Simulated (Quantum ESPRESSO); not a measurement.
# Calculated records

```json
{"subject": "MgSe (Fm-3m): cell and dielectric tensors by ph.x", "lattice_ang": [[-0.0, 2.725, 2.725], [2.725, -0.0, 2.725], [2.725, 2.725, -0.0]], "atoms": [["Mg", 1.0, 1.0, 0.0], ["Se", 0.5, 0.5, 0.5]], "method": "Quantum ESPRESSO plane-wave DFT, PBEsol, GBRV 1.5 PBEsol potentials; DFPT dielectric tensors, Born charges and zone-centre modes of the host (and 1 further level or step)", "program": "Quantum ESPRESSO 7.5", "settings_of_one_run": "pp set GBRV 1.5 PBEsol, k points 8x8x8 Gamma-centred, cutoff 544.228 eV, 12 bands, potential files Se: se_pbesol_v1.uspp.F.UPF, Mg: mg_pbesol_v1.4.uspp.F.UPF, valence Se: 6.0, Mg: 10.0 e, potential kinds Se: us, Mg: us, cell from relaxed with Quantum ESPRESSO at this level in an earlier run", "cost": "2 runs, 88 s in all on 4 MPI ranks of Arm Neoverse V1, shared host (the runs of this entry)", "results": {"electronic_dielectric_constant_mean": "6.86", "static_dielectric_constant_mean": "17.81", "lowest_optical_mode": "189 cm⁻¹", "highest_optical_mode_without_the_long_range_field": "189 cm⁻¹"}}
```

[Logs are printed without paths, hosts, clocks, repeated set-up lines and the standing remarks that a program may print on its own settings, such as how far it seeks lower states.]

[Hosts, paths, dates, database ids (printed as entryN), source tags and the programs' standing remarks are cut or masked in the printed files.]
